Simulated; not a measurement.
# TiAl2O5 (Cmcm): Sn_Ti, q = +1, part 2 of 3

Wanted: the geometry of Sn_Ti at charge +1 in TiAl2O5 (Cmcm), and the states that it brings. We take a cell of 96 host atoms with 1 Ti taken out and 1 Sn put in.

Plane-wave PAW DFT, LDA; relaxation and single points of a defect supercell at fixed charge in a uniform background.

So far: The structure; Relaxation, LDA.

## Step 2: Relaxation, LDA (continued)

Level of this step: plane-wave PAW DFT, LDA; relaxation of all atoms of a defect supercell at fixed charge in a uniform background.

Relaxation path:

```
step  energy less that of the first step (eV)  largest force component (eV/Å)
   1                                   0.0000                          5.5876
   2                                  -4.6920                          1.6345
   3                                  -6.7517                          0.3812
   4                                  -6.8394                          0.0537
   5                                  -6.8419                          0.0162
```

The atoms that moved most (Å, from the sites as typed, ahead of the random displacement, the mean shift of all atoms taken out):

```
atom      dx      dy      dz  length
 O47  -0.001  -0.039   0.111   0.118
 O43   0.002  -0.039  -0.111   0.117
 O13   0.080   0.074   0.000   0.109
 O45  -0.081   0.061   0.000   0.101
Al37   0.002  -0.029   0.054   0.061
Al35   0.002  -0.029  -0.054   0.061
Ti50   0.000  -0.054   0.000   0.054
 O64  -0.002  -0.035   0.038   0.052
```

The largest force component ends at 0.0162 eV/Å, within the tolerance of 0.02 eV/Å. The energy fell by 6.84 eV, counted from the randomly displaced start.

Neighbours of Sn33 at the end:

```
atom  distance (Å)
 O43         1.936
 O47         1.936
 O45         2.027
 O13         2.027
 O42         2.112
 O39         2.112
Al35         3.015
Al37         3.015
Al38         3.048
Al36         3.049
 Al6         3.053
 Al4         3.053
```

## Step 3: Single point on the relaxed structure

This run also reports how far each state near the gap is spread, and the spin density at the nuclei.

The input, qp1_M1.point/input.yaml:

```yaml
crystal:
  checkpoint: "../qp1_M1.relax.run"
  host: checkpoint
total_charge: 1
basis:
  ecutwfc: 420
  xc_grid: 2
hamiltonian:
  xc: lda
kpoints:
  mp_grid: { grid: [1, 1, 1] }
magnetization:
  spin_polarized: true
  initial_magnetization: 1
  spin_locking: { lock_magnetization: hard }
scf:
  occupations: { method: fixed }
  max_iter: 60
output:
  forces: true
  eigenvalues: true
  charged_corrections:
    epsilon: [4.01, 4.02, 4.4]
    static_epsilon: [10.08, 9.29, 21.4]
    defect_position: [0.438488, 0.315463, 0.25]
  eigenstates: { localisation: true }
  populations: true
  efg: {}
checkpoint:
  write: "../qp1_M1.point.run"
  compress: false
  write_wavefunctions: false
  write_every: 100000
```

Command:

```sh
> dft run input.yaml --threads 4 --pin off --max-ram 6594MiB --backend cpu --events-out ev --progress --plain --runs-dir out
```

Numbers of over 12 decimals in the logs are rounded to 6 here.

The program printed:

```text
[...]
crystal.checkpoint: the structure is that of <dir>, a `relax` run, at its step 5: its result, under lda at a charge of 1 e; 96 atoms read, 0 with a starting moment; no density is read with it (checkpoint.read); crystal.structure_sha256 for this input is
Sn: output.efg is read without spin–orbit coupling, which moves field gradients at and beside such atoms by some per cent and up to a factor of two; PAW files take it under magnetization.noncollinear and magnetization.spin_orbit
[...]
Crystal: 96 atoms, lattice volume = 948.387 Å³
Basis set: ecut = 420 eV, 18519 PW (Γ), exchange–correlation on 144×144×128 points (8 copies of the dense FFT grid, shifted against one another)
Bands: 385, of which v1, the nominal top of the filled ones, is band 289 counted from 1 (288 counted from 0)
Symmetry: 1 space group operations
[...]
k-points: 1
[...]
Starting moments: Σ|m| = 1 μB on 96 of 96 sites
[...]
SCF iter   1: F=—  HF=-78646.388787 eV  |F-HF|=—  |Δ(HF+E_count)|=         —  Δρ=4.64e-2 (↑4.64e-2 ↓4.63e-2)  dr2=1.14e2  dr2_m=1.54e-1  M=1.000 μB ∫|m|=1.045 μB  β_m=0.30  ethr=3.10e-3  ⟨swp⟩=5.0  Hψ=2674  notcnv=0  defer=180
[...]
SCF iter  17: F=-78610.171756 eV  HF=-78610.171756 eV  |F-HF|=6.93e-9  |Δ(HF+E_count)|=  6.98e-10  Δρ=5.50e-7 (↑4.21e-7 ↓5.50e-7)  dr2=9.37e-9  dr2_m=1.83e-10  M=1.000 μB ∫|m|=1.187 μB  ethr=3.80e-12  ⟨swp⟩=2.0  Hψ=1355  notcnv=0
SCF 1 converged in 17 iterations: F = -78610.171756 eV  dr2 = 9.37e-9
[...]
SCF converged after 17 iterations
[...]
Magnetization: 1.0000 μB (289.0000 up, 288.0000 down)
Absolute magnetization: 1.1883 μB (∫|ρ↑−ρ↓|, with the PAW one-centre terms)
[...]
Per-site moments (μB) at R_I (Å): [(-0.00282529, 0.750842), (-0.00216153, 0.752059), (-4.560553026239232e-5, 0.748669), [... 93 left out ...]
Free energy (F): -78610.171756 eV
[...]
Internal energy: -78610.171756 eV  (E = F + TS)
E sigma→0 (E₀):  -78610.171756 eV
Fermi energy:    6.968631 (↑ 6.968631, ↓ 6.835218) eV
[...]
--- Forces (eV/Å), atoms counted from 1 ---
  atom   1  Ti    -0.00367015    -0.00135260     0.00214396
  atom   2  Ti    -0.00334195    -0.00428462    -0.00394574
  [... 3 atoms left out ...]
  atom   6  Al    -0.00952035    -0.00049190    -0.01253928
  [... 6 atoms left out ...]
  atom  13  O      0.00755778    -0.00628416    -0.00112806
  [... 19 atoms left out ...]
  atom  33  Sn    -0.00128698     0.01394550     0.00181803
  [... 1 atom left out ...]
  atom  35  Al    -0.00222094     0.00709144     0.00978312
  [... 1 atom left out ...]
  atom  37  Al     0.00196648     0.00863632    -0.01004541
  [... 1 atom left out ...]
  atom  39  O      0.00306599    -0.00161403    -0.00538598
  [... 2 atoms left out ...]
  atom  42  O     -0.00293156    -0.00211425     0.00552211
  atom  43  O     -0.00355507    -0.00789212    -0.00590562
  [... 1 atom left out ...]
  atom  45  O     -0.01377218    -0.00936117    -0.00066460
  [... 1 atom left out ...]
  atom  47  O      0.00082865    -0.00871506     0.00332441
  [... 49 atoms left out ...]
  max |Σ_I F_I| component: 3.14e-5 eV/Å
--- PAW observables at the nuclei: V_zz in 10²¹ V/m², potentials from the cell's mean, atoms counted from 1 ---
  [... 10 lines on atoms farther from the defect left out ...]
  atom   6  Al V_zz =    +1.539915   η = 0.6278   by run symmetry: allowed
            electrostatic potential = -1230.797698 V   contact ρ = 9978.316520 e/Å³   contact ρ_s (e/Å³): all electrons -0.014304, valence -0.014115
  [... 12 lines on atoms farther from the defect left out ...]
  atom  13  O  V_zz =    +2.917923   η = 0.7887   by run symmetry: allowed
[...]
atom  33  Sn V_zz =    +9.328615   η = 0.4340   by run symmetry: allowed
[...]
atom  35  Al V_zz =    -1.220651   η = 0.4458   by run symmetry: allowed
[...]
atom  37  Al V_zz =    -1.221297   η = 0.4479   by run symmetry: allowed
[...]
atom  39  O  V_zz =    -3.095265   η = 0.1457   by run symmetry: allowed
[...]
atom  42  O  V_zz =    -3.095807   η = 0.1460   by run symmetry: allowed
[...]
atom  43  O  V_zz =    +6.005774   η = 0.9069   by run symmetry: allowed
[...]
atom  45  O  V_zz =    +3.001346   η = 0.8130   by run symmetry: allowed
[...]
atom  47  O  V_zz =    +6.005916   η = 0.9069   by run symmetry: allowed
[...]
F Makov-Payne    = n/a  (the rows are of the electrons' constant alone; dft place-levels tells what screens the charge)
[...]
--- Band table (eV) ---
[...]
--- Löwdin populations: 96 sites ---
  site symbol       q [e]    m [muB]
     0     Ti     10.5992    -0.0060
     1     Ti     10.5919    -0.0046
  [... 3 atoms left out ...]
     5     Al      1.7737    -0.0014
  [... 6 atoms left out ...]
    12      O      6.6850     0.0031
  [... 19 atoms left out ...]
    32     Sn     12.2082    -0.0013
  [... 1 atom left out ...]
    34     Al      1.7702    -0.0020
  [... 1 atom left out ...]
    36     Al      1.7702    -0.0020
  [... 1 atom left out ...]
    38      O      6.7755     0.0021
  [... 2 atoms left out ...]
    41      O      6.7754     0.0021
    42      O      6.7890     0.0273
  [... 1 atom left out ...]
    44      O      6.6853     0.0026
  [... 1 atom left out ...]
    46      O      6.7890     0.0273
  [... 49 atoms left out ...]
  spilling = 0.006242 (of n_electrons = 577.000000)
```

It took 58 s on 4 threads of Arm Neoverse V1, shared host; peak memory 2.2 GiB; 3.8 min of CPU time.

States next to the filling edge at the first k-point, on the run's own zero (eigenstates.tsv). The participation number counts the atoms that a state is spread over, of 96; bands count from 0.

```
spin  band  energy (eV)  occupation  participation  largest share on  share
down   282        6.571        1.00           35.9               O73   0.06
down   283        6.617        1.00           40.5               O90   0.04
down   284        6.715        1.00           43.5               O15   0.05
down   285        6.740        1.00           41.4               O91   0.04
down   286        6.777        1.00           33.7               O43   0.07
down   287        6.835        1.00           32.3               O47   0.08
down   288        7.033        0.00           50.5               O60   0.04
down   289       10.081        0.00           16.2               Ti2   0.09
down   290       10.288        0.00           11.1              Ti81   0.16
down   291       10.337        0.00           10.2              Ti18   0.19
down   292       10.435        0.00            4.6               Ti1   0.33
  up   283        6.600        1.00           41.1               O55   0.04
  up   284        6.671        1.00           39.2               O11   0.05
  up   285        6.692        1.00           43.2               O91   0.04
  up   286        6.728        1.00           41.1               O43   0.06
  up   287        6.788        1.00           30.8               O47   0.09
  up   288        6.969        1.00           52.9               O60   0.03
  up   289       10.081        0.00           16.2               Ti2   0.09
  up   290       10.287        0.00           11.0              Ti81   0.16
  up   291       10.335        0.00           10.2              Ti18   0.19
  up   292       10.434        0.00            4.6               Ti1   0.33
  up   293       10.435        0.00           11.6              Ti17   0.19
```

Under LDA at the zone centre alone, the highest filled state is spin up, spread over 53 of 96 atoms, and the lowest empty one, 0.06 eV above it, is spin down, spread over 51 of 96 atoms.

Löwdin populations of the atoms near the centre, and their excess over far atoms of the same element, which can also hold differences between inequivalent host sites (the log counts sites from 0):

```
atom  distance from the centre (Å)  electrons  excess
Sn33                          0.02     12.208       -
 O47                          1.92      6.789   0.102
 O43                          1.93      6.789   0.102
 O13                          2.03      6.685  -0.002
 O45                          2.04      6.685  -0.002
 O42                          2.12      6.775   0.088
 O39                          2.12      6.775   0.088
Al37                          3.01      1.770  -0.013
```

The largest moments in the atoms' spheres: O60 0.04, O64 0.04, O95 0.03, O91 0.03, O63 0.03, O59 0.03 μB.

Isotropic hyperfine couplings from the contact spin densities (Fermi contact term with core polarisation, no dipolar part), the largest:

```
atom  isotope  distance from the centre (Å)  contact spin density (e/Å³)  A (MHz)
Sn33    119Sn                          0.02                       -0.173     42.9
Al54     27Al                          3.57                      -0.0240     -4.1
Al52     27Al                          3.58                      -0.0240     -4.1
Al37     27Al                          3.01                      -0.0219     -3.8
Al35     27Al                          3.02                      -0.0219     -3.8
Al85     27Al                          6.12                      -0.0212     -3.7
Al83     27Al                          6.13                      -0.0212     -3.7
Al53     27Al                          5.43                      -0.0210     -3.6
Al51     27Al                          5.44                      -0.0210     -3.6
Al22     27Al                          5.02                      -0.0201     -3.5
```

[end of part 2 of 3]

[Logs are printed without paths, hosts, clocks, repeated set-up lines and the standing remarks that a program may print on its own settings, such as how far it seeks lower states.]

[Hosts, paths, dates, database ids (printed as entryN), source tags and the programs' standing remarks are cut or masked in the printed files.]

[A defect's name tells the site on which it was built; relaxed atoms can leave that site.]

[For some hosts the program warned that the k-mesh of the response run may be too coarse for force constants and the static dielectric constant; such warnings are not shown here.]
